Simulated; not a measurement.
# The substitutional impurity C_Zn in ZnO (P6_3mc) at charge −1, part 2 of 2

Wanted: the geometry of C_Zn at charge −1 in ZnO (P6_3mc), and the states that it brings. We take a cell of 72 host atoms with 1 Zn taken out and 1 C put in.

Plane-wave PAW DFT, r2SCAN; relaxation and single points of a defect supercell at fixed charge in a uniform background.

So far. Step 2 (Relaxing the atoms, r2SCAN): Among the atoms that came to bonding distance: O40–C38 1.35 Å (from 1.98); O43–C38 1.28 Å (from 1.97).

### 3. Single point

Level of this step: plane-wave PAW DFT, r2SCAN; single point of a charged defect supercell on the structure relaxed with r2SCAN; PAW set soft_1.

The relaxed structure is kept and the sampling changed to a 2×2×2 shifted mesh. This run also reports how far each state near the gap is spread, and the spin density at the nuclei.

The sampling is now a 2×2×2 shifted mesh.

Input file qm1_M1.point/input.yaml:

```yaml
crystal:
  checkpoint: "../qm1_M1.relax.run"
  host: checkpoint
total_charge: -1
basis:
  ecutwfc: 500
  xc_grid: 2
hamiltonian:
  xc: r2scan
  pseudopotentials: { kind: paw, paw: { folder: soft_1 } }
kpoints:
  mp_grid: { grid: [2, 2, 2], shift: [0.5, 0.5, 0.5] }
magnetization:
  spin_polarized: true
  initial_magnetization: 1
  spin_locking: { lock_magnetization: hard }
scf:
  occupations: { method: fermi_dirac, width: 0.01 }
  max_iter: 80
output:
  forces: true
  eigenvalues: true
  charged_corrections:
    epsilon: [5.3, 5.3, 5.34]
    static_epsilon: [10.07, 10.07, 10.93]
    defect_position: [0.444444, 0.555556, 0.500209]
  eigenstates: { localisation: true }
  populations: true
  efg: {}
  band_densities: [{ bands: [v1, v1] }, { bands: [c1, c1] }]
  write_density: true
  write_potential: true
  volumetric_format: npy
checkpoint:
  read: "../qm1_M1.relax.run"
  write: "../qm1_M1.point.run"
  compress: false
  write_wavefunctions: false
  write_every: 100000
```

On the command line:

```sh
dft run input.yaml --threads 4 --pin off --max-ram 15073MiB --backend cpu --events-out ev --progress --plain --runs-dir out
```

Numbers of over 12 decimals in the logs are rounded to 6 here.

The log of the run:

```text
[...]
crystal.checkpoint: the structure is that of <dir>, a `relax` run, at its step 30: its result, under r2scan at a charge of -1 e; 72 atoms read, 0 with a starting moment; crystal.structure_sha256 for this input is
[...]
Crystal: 72 atoms, lattice volume = 850.248 Å³
Basis set: ecut = 500 eV, 21561 PW (Γ), exchange–correlation on 144×144×160 points (8 copies of the dense FFT grid, shifted against one another)
Bands: 393, of which v1, the nominal top of the filled ones, is band 321 counted from 1 (320 counted from 0)
Symmetry: 1 space group operations
[...]
k-points: 4 of 8 (time reversal used)
[...]
Stability of the state it starts from, as read at its close in the collinear treatment: not read, because the mixer in use, unlike msr1, does not test its closes by its own steps (another_mixer); its run was given moments
Starting moments: Σ|m| = 1 μB on 72 of 72 sites; this step starts from the density that it was given
[...]
SCF iter   9: F=-137128.753463 eV  HF=-137128.753463 eV  |F-HF|=4.51e-9  |Δ(HF+E_count)|=   2.28e-8  Δρ=1.69e-6 (↑1.69e-6 ↓1.64e-6)  dr2=7.22e-8  dr2_τ=7.90e-10  dr2_m=5.86e-10  M=1.000 μB ∫|m|=1.034 μB  ethr=1.56e-11  ⟨swp⟩=9.0  Hψ=21257  notcnv=0
SCF 1 converged in 9 iterations: F = -137128.753463 eV  dr2 = 7.22e-8
[...]
this state was not tested for a lower state beside it, because the mixer in use, unlike msr1, does not test its closes by its own steps (another_mixer; see scf.mixing.algorithm and scf.lower_state_search)
SCF converged after 9 iterations
Magnetization: 1.0000 μB (321.0000 up, 320.0000 down)
Absolute magnetization: 1.0494 μB (∫|ρ↑−ρ↓|, with the PAW one-centre terms)
[...]
Per-site moments (μB) at R_I (Å): [(0.00206056, 0.811016), (0.00261865, 0.813072), (0.00827015, 0.804250), [... 69 left out ...]
Free energy (F): -137128.753463 eV
[...]
Internal energy: -137128.753463 eV  (E = F + TS)
E sigma→0 (E₀):  -137128.753463 eV
Fermi energy:    9.111461 (↑ 9.700988, ↓ 8.031950) eV
[...]
--- Forces (eV/Å), atoms counted from 1 ---
  atom   1  Zn    -0.00342014    -0.00142444     0.00276498
  atom   2  Zn     0.01518068    -0.00379305     0.00585880
  [... 6 atoms left out ...]
  atom   9  Zn    -0.01166978     0.01048991     0.00076180
  [... 1 atom left out ...]
  atom  11  O     -0.02221168    -0.01089005    -0.00847711
  [... 1 atom left out ...]
  atom  13  Zn    -0.01824789     0.00972083     0.01187267
  [... 21 atoms left out ...]
  atom  35  O      0.02033007    -0.02353942    -0.00527383
  [... 1 atom left out ...]
  atom  37  Zn    -0.00002418     0.00442999     0.00550654
  atom  38  C      0.05377017    -0.01381584     0.01200372
  [... 1 atom left out ...]
  atom  40  O     -0.03463537     0.03594853    -0.05278463
  atom  41  Zn    -0.01080235     0.00751998    -0.00504143
  [... 1 atom left out ...]
  atom  43  O      0.01808273    -0.01985275     0.02638435
  [... 2 atoms left out ...]
  atom  46  Zn     0.00217849     0.00627853    -0.00367033
  [... 26 atoms left out ...]
  max |Σ_I F_I| component: 1.22e-3 eV/Å
--- PAW observables at the nuclei: V_zz in 10²¹ V/m², potentials from the cell's mean, atoms counted from 1 ---
  [... 16 lines on atoms farther from the defect left out ...]
  atom   9  Zn V_zz =    -3.841958   η = 0.2898   by run symmetry: allowed
            electrostatic potential = -3945.874167 V   contact ρ = 169866.822834 e/Å³   contact ρ_s (e/Å³): all electrons +0.508546, valence +0.509199
  [... 2 lines on atoms farther from the defect left out ...]
  atom  11  O  V_zz =    -5.545681   η = 0.0443   by run symmetry: allowed
[...]
atom  13  Zn V_zz =    +8.910501   η = 0.4114   by run symmetry: allowed
[...]
atom  35  O  V_zz =    -7.427895   η = 0.0375   by run symmetry: allowed
[...]
atom  37  Zn V_zz =    +8.584537   η = 0.6262   by run symmetry: allowed
[...]
atom  38  C  V_zz =    -5.933972   η = 0.9915   by run symmetry: allowed
[...]
atom  40  O  V_zz =   +10.868406   η = 0.9272   by run symmetry: allowed
[...]
atom  41  Zn V_zz =    +8.997197   η = 0.2242   by run symmetry: allowed
[...]
atom  43  O  V_zz =   -12.893826   η = 0.3386   by run symmetry: allowed
[...]
atom  46  Zn V_zz =    +7.397660   η = 0.7817   by run symmetry: allowed
[...]
F Makov-Payne    = n/a  (the rows are of the electrons' constant alone; dft place-levels tells what screens the charge)
[...]
--- Band table (eV; the first three rows and the last of 8) ---
[...]
[... further k-points left out ...]
--- Löwdin populations: 72 sites ---
  site symbol       q [e]    m [muB]
     0     Zn     10.5356     0.0148
     1     Zn     10.5469     0.0228
  [... 6 atoms left out ...]
     8     Zn     10.5336     0.0125
  [... 1 atom left out ...]
    10      O      7.2934     0.0127
  [... 1 atom left out ...]
    12     Zn     10.5627     0.0338
  [... 21 atoms left out ...]
    34      O      7.3248     0.0115
  [... 1 atom left out ...]
    36     Zn     10.5709     0.0272
    37      C      3.9016     0.0214
  [... 1 atom left out ...]
    39      O      6.7104     0.0102
    40     Zn     10.5444     0.0199
  [... 1 atom left out ...]
    42      O      6.5914     0.0088
  [... 2 atoms left out ...]
    45     Zn     10.5752     0.0035
  [... 26 atoms left out ...]
  spilling = 0.009346 (of n_electrons = 641.000000)
--- Band densities, each state counted as filled ---
  window                                       electrons  max residual (eV)  cut levels
  bands: [v1, v1]                    1.000000 + 1.000000             1.8e-4           0
  bands: [c1, c1]                    1.000000 + 1.000000             1.9e-4           0
```

The job ended after 8.1 min (4 threads of Arm Neoverse V1, shared host; peak memory 8.2 GiB).

Reading the cycles: dr2 is the Hartree energy of the density residual (eV), the measure of convergence; HF is the Harris–Foulkes estimate of the energy, which meets the free energy F at convergence.

Under r2SCAN at a 2×2×2 shifted mesh the largest force component on this structure is 0.05 eV/Å.

States next to the filling edge at the first k-point, on the run's own zero (eigenstates.tsv). The participation number counts the atoms that a state is spread over, of 72; bands count from 0.

```tsv
spin	band	energy (eV)	occupation	participation	largest share on	share
down	314	6.439	1.00	27.4	O11	0.13
down	315	6.508	1.00	24.0	O11	0.16
down	316	6.569	1.00	24.7	O35	0.14
down	317	6.636	1.00	21.7	O35	0.16
down	318	6.963	1.00	9.0	O35	0.26
down	319	7.179	1.00	9.7	O35	0.19
down	320	9.390	0.00	67.5	Zn13	0.03
down	321	10.095	0.00	48.6	Zn37	0.06
down	322	10.255	0.00	61.7	C38	0.04
down	323	10.553	0.00	5.6	C38	0.39
down	324	10.665	0.00	61.7	Zn45	0.03
up	315	6.490	1.00	24.7	O11	0.15
up	316	6.552	1.00	24.7	O35	0.14
up	317	6.618	1.00	21.9	O35	0.16
up	318	6.943	1.00	9.6	O35	0.25
up	319	7.146	1.00	9.5	O35	0.20
up	320	9.340	1.00	67.0	Zn13	0.03
up	321	10.039	0.00	47.7	Zn37	0.06
up	322	10.214	0.00	62.0	C38	0.04
up	323	10.529	0.00	5.7	C38	0.38
up	324	10.623	0.00	61.6	Zn45	0.03
up	325	11.044	0.00	43.5	Zn41	0.07
```

Valence electrons by atom (Löwdin), nearest atoms first, with the excess over far atoms of the same element, which can also hold differences between inequivalent host sites (the log counts sites from 0):

```tsv
atom	distance from the centre (Å)	electrons	excess
C38	1.19	3.902	-
O43	1.43	6.591	-0.729
O40	1.53	6.710	-0.610
O11	2.05	7.293	-0.027
O35	2.37	7.325	0.004
Zn37	3.04	10.571	0.031
Zn46	3.09	10.575	0.035
Zn13	3.12	10.563	0.023
```

The atoms' spheres hold 0.43 of the 1 μB, none over 0.02 μB.

Isotropic hyperfine couplings from the contact spin densities (Fermi contact term with core polarisation, no dipolar part), the largest:

```tsv
atom	isotope	distance from the centre (Å)	contact spin density (e/Å³)	A (MHz)
Zn13	67Zn	3.12	1.62	67.3
O15	17O	4.82	0.721	-64.8
O39	17O	4.78	0.685	-61.5
Zn37	67Zn	3.04	1.24	51.5
O8	17O	3.72	0.570	-51.2
O47	17O	4.99	0.569	-51.1
O55	17O	6.74	0.565	-50.7
O63	17O	6.71	0.521	-46.8
O7	17O	5.89	0.504	-45.3
O71	17O	5.92	0.498	-44.7
```

Spin density in the bc plane at fractional x = 0.444, through the centre, with atoms of Zn and O and C within 0.45 Å of it.

Values in units of 1e-2 e/Å³, 13 rows by 16 columns, each cell a mean:
```
 0.0  0.0  0.1  0.0  0.1  0.1  0.0  0.1  0.1  0.0  0.1  0.0  0.0  0.1  0.1  0.1
 0.0  0.1  0.1  0.2  0.1  0.0  0.0  0.1  0.3  0.3  0.1  0.1  0.1  0.1  0.1  0.1
 0.1  0.2  0.1  0.0  0.0  0.2  0.4  0.4  0.3  0.2  0.2  0.2  0.2  0.0  0.1  0.0
 0.0  0.1  0.0  1.0  0.8  0.1  0.4  0.3  0.1  0.3  0.1  0.1  0.1  0.1  1.5  0.6
 0.1  0.1  0.0  0.4  0.3  0.0  0.2  0.1  0.4  1.9  0.2  0.0  0.0  0.0  0.1  0.1
 0.1  0.1  0.1  0.0  0.0  0.1  0.1  0.0  0.0  0.1  0.3  1.2  0.3  0.0  0.1  0.1
 0.0  0.0  0.1  0.0  0.0  0.0  0.0  0.0  0.0  0.0  0.3  1.4  0.3  0.1  0.2  0.1
 0.0  0.0  0.1  0.1  0.0  0.0  0.0  0.0  0.0  0.0  0.0  0.0  0.0  0.0  0.0  0.0
 0.1  0.1  0.1  0.1  0.0  0.1  0.1  0.1  0.0  0.0  0.1  0.2  0.1  0.1  0.0  0.1
 0.2  0.2  0.1  0.1  0.0  0.1  0.1  0.1  0.1  0.1  0.1  0.3  0.1  0.1  0.2  0.1
 0.1  0.1  0.3  1.5  0.4  0.1  0.1  0.1  1.3  1.1  0.0  0.1  0.0  0.9  1.2  0.1
 0.1  0.1  0.0  0.2  0.1  0.1  0.1  0.1  0.2  0.1  0.1  0.1  0.1  0.1  0.1  0.1
 0.1  0.1  0.1 -0.1  0.0  0.2  0.2  0.2  0.0 -0.1  0.1  0.1  0.1  0.1 -0.1  0.1
```
Columns run along b (9.7 Å), rows up along c (10.4 Å). Atoms in or near the plane, at fractional coordinates: Zn at (0.23, 0.00), O at (0.21, 0.19), Zn at (0.20, 0.50), O at (0.23, 0.69), Zn at (0.55, 0.00), O at (0.55, 0.19), C at (0.68, 0.53), O at (0.60, 0.64), Zn at (0.89, 0.01), O at (0.88, 0.20), Zn at (0.86, 0.52), O at (0.90, 0.71).

Valence density in the bc plane at fractional x = 0.444, through the centre, with atoms of Zn and O and C within 0.45 Å of it. It is the smooth field of the valence electrons, not physical close to the nuclei.

Values in e/Å³, 13 rows by 16 columns, each cell a mean:
```
 0  0  1  7  4  0  0  0  5  6  0  0  0  1  5  1
 0  0  0  0  0  0  0  0  0  0  0  0  0  0  0  0
 0  0  0  0  0  0  0  0  0  0  0  0  0  0  1  0
 0  0  1  4  3  0  0  0  0  1  1  0  0  1  5  2
 0  0  1  3  2  0  0  0  1  5  2  0  0  1  2  1
 0  0  1  2  1  0  0  0  0  1  2  1  1  3  4  0
 0  0  3 20  3  0  0  0  0  0  1  1  1  6  9  1
 0  0  0  1  0  0  0  0  0  0  0  0  0  0  0  0
 0  0  0  0  0  0  0  0  0  0  0  0  0  0  0  0
 0  0  1  1  1  0  0  0  1  1  0  0  0  1  2  0
 0  0  2  6  2  0  0  1  5  4  1  0  0  3  5  1
 0  0  0  1  1  0  0  0  1  1  0  0  0  1  1  0
 0  0  1 12  6  0  0  0  8 10  0  0  0  3 18  2
```
Columns run along b (9.7 Å), rows up along c (10.4 Å). Atoms in or near the plane, at fractional coordinates: Zn at (0.23, 0.00), O at (0.21, 0.19), Zn at (0.20, 0.50), O at (0.23, 0.69), Zn at (0.55, 0.00), O at (0.55, 0.19), C at (0.68, 0.53), O at (0.60, 0.64), Zn at (0.89, 0.01), O at (0.88, 0.20), Zn at (0.86, 0.52), O at (0.90, 0.71).

Electrostatic potential energy in the bc plane at fractional x = 0.444, through the centre, with atoms of Zn and O and C within 0.45 Å of it. With pseudopotentials it is smooth inside the atoms' cores, unlike the true potential.

Ten even steps from '_' (-50 eV) to '@' (13 eV), each cell a mean:
```
@@@@@@%%++____..++@@@@@@%%==____..**@@@@@@%%++..__::**
@@@@@@@@%%++==**%%@@@@@@@@##++==**%%@@@@@@@@%%****##%%
@@@@@@@@@@@@%%@@@@@@@@@@@@@@@@%%@@@@@@@@@@@@@@@@@@@@@@
@@@@@@@@@@@@@@@@@@@@@@@@@@@@@@@@@@@@@@@@@@@@@@@@@@@@@@
@@%%%%@@@@@@@@@@@@@@@@@@@@@@@@@@@@@@@@@@%%@@@@@@@@@@@@
@@%%%%%%@@%%%%%%@@@@%%%%%%@@@@@@@@@@@@%%%%%%@@##++**%%
@@%%%%@@%%==--==%%%%%%%%%%@@@@%%%%@@@@@@%%@@%%==::--**
@@@@@@@@##--..--##@@%%%%@@@@%%==--**%%@@@@@@%%++----##
@@@@@@@@@@**++**@@@@@@@@@@@@**::..==%%@@@@@@@@%%##%%@@
@@@@@@@@%%%%%%@@@@@@@@@@@@@@%%++--==**##@@@@##****%%@@
@@@@@@%%++::--**%%@@@@@@@@@@@@@@##::..==%%##--__..==%%
@@@@@@**..____--##@@@@@@@@@@@@@@##::..==%%**..____--##
@@@@@@##::____--%%@@@@@@@@@@@@@@%%####%%@@%%==::::++%%
@@@@@@%%**==++##@@@@@@@@@@@@@@@@@@@@@@@@@@@@%%####%%@@
@@@@@@@@@@@@@@@@@@@@@@@@@@@@@@@@@@@@@@@@@@@@@@@@@@@@@@
@@@@@@@@@@@@@@@@@@@@@@@@@@@@@@@@@@@@@@@@@@@@@@@@@@@@@@
%%%%%%@@@@@@@@@@@@@@%%%%@@@@@@@@@@@@%%%%%%@@@@@@@@@@@@
%%####@@@@%%%%@@@@%%##%%@@@@%%%%@@@@%%##%%@@%%####%%@@
%%%%%%@@**----**@@%%%%%%@@**----**@@%%%%%%@@++::::**@@
@@@@@@@@++::::++@@@@@@@@@@++::::++@@@@@@@@@@++::::++@@
@@@@@@@@%%++++##@@@@@@@@@@%%++++##@@@@@@@@@@%%****%%@@
@@@@@@@@@@%%##%%@@@@@@@@@@@@%%##%%@@@@@@@@@@%%####%%@@
@@@@@@@@##--::==##@@@@@@%%**--::==%%@@@@@@%%**::..--##
@@@@@@%%==______++%%@@@@%%--____..**@@@@@@%%--______++
```
Columns run along b (9.7 Å; values clipped at the 3rd and 97th percentile), rows up along c (10.4 Å). Atoms in or near the plane, at fractional coordinates: Zn at (0.23, 0.00), O at (0.21, 0.19), Zn at (0.20, 0.50), O at (0.23, 0.69), Zn at (0.55, 0.00), O at (0.55, 0.19), C at (0.68, 0.53), O at (0.60, 0.64), Zn at (0.89, 0.01), O at (0.88, 0.20), Zn at (0.86, 0.52), O at (0.90, 0.71).

From the caveats of place-levels on the r2SCAN run of this state at a 2×2×2 shifted mesh, each cut to its opening words:

- charge −1 (1 μB): it parts from the run at its places by a charge that spreads by about 3.6 Å along one vector (1.5 Å or more is wide), by its potential at epsilon [5.3, 5.3, [...]
- charge −1 (1 μB): a band-filling correction moves a carrier to the host's band edge, which changes its energy by -1.202 eV
- charge −1 (1 μB): the far atoms show a dipole or second moment of the defect's charge, for which the correction takes or leaves out 0.094 eV: further moments aren't read, and [...]
- charge −1 (1 μB): its moments are held at its close (magnetization.spin_locking), by a field of 0.252 eV a Bohr magneton, and its energy and levels are of the state that this [...]
- charge −1 (1 μB): flagged: stability check not made

### 4. Outcome

| Property | Result |
| --- | --- |
| charge | −1 |
| total moment | 1.00 μB, locked in the input |
| energy gained in the first finished relaxation of this state as set up | 3.77 eV, from the randomly displaced start |
| largest displacement from the ideal sites | 1.19 Å |
| neighbours of C38 | O 1.28, O 1.35, Zn 2.04, Zn 2.60, O 2.66, Zn 2.79 Å |
| move of C38 off its site | 1.19 Å |
| states at the filling edge | highest filled above lowest empty |

In words: At charge −1 the cell relaxes by 3.77 eV from its start (a figure that depends in part on that start) in its first finished relaxation; after the last one (r2SCAN) atoms stand up to 1.19 Å from the ideal sites. place-levels (r2SCAN) holds charge −1 at 1 μB, and puts (0/−1) at 1.26 eV (with band filling) (no change of the lowest state) above the valence top, with a gap of 1.23 eV. The energy fell by 3.773 eV from the randomly displaced start; against the sites as typed, C38 ends farthest off, by 1.19 Å, once the mean shift is taken out. C38 ends 1.19 Å from where it was put, so the defect's name tells the start alone. Against a neutral run at the same places, place-levels reads the difference in charge as wide (3.58 Å where it is widest against the cell, wide from 1.46 Å); the carrier so read can be that of either run. Under r2SCAN at a 2×2×2 shifted mesh, the highest filled level lies above the lowest empty one, over k-points or spin channels, under a smearing of 0.01 eV. Under r2SCAN at a 2×2×2 shifted mesh, the place-levels run that reads this state adds a band-filling term of -1.20 eV, which it does where it finds carriers beyond a band edge of the host. Under r2SCAN the spin or a carrier reads as spread out; as far as it is, those hyperfine couplings shrink as the cell grows and aren't those of a centre alone. What this leaves open: r2SCAN makes the gap too small and tends to spread out bound carriers.

[Logs are printed without paths, hosts, clocks, repeated set-up lines and the standing remarks that a program may print on its own settings, such as how far it seeks lower states.]

[Hosts, paths, dates, database ids (printed as entryN), source tags and the programs' standing remarks are cut or masked in the printed files.]

[A defect's name tells the site on which it was built; relaxed atoms can leave that site.]

[For some hosts the program warned that the k-mesh of the response run may be too coarse for force constants and the static dielectric constant; such warnings are not shown here.]
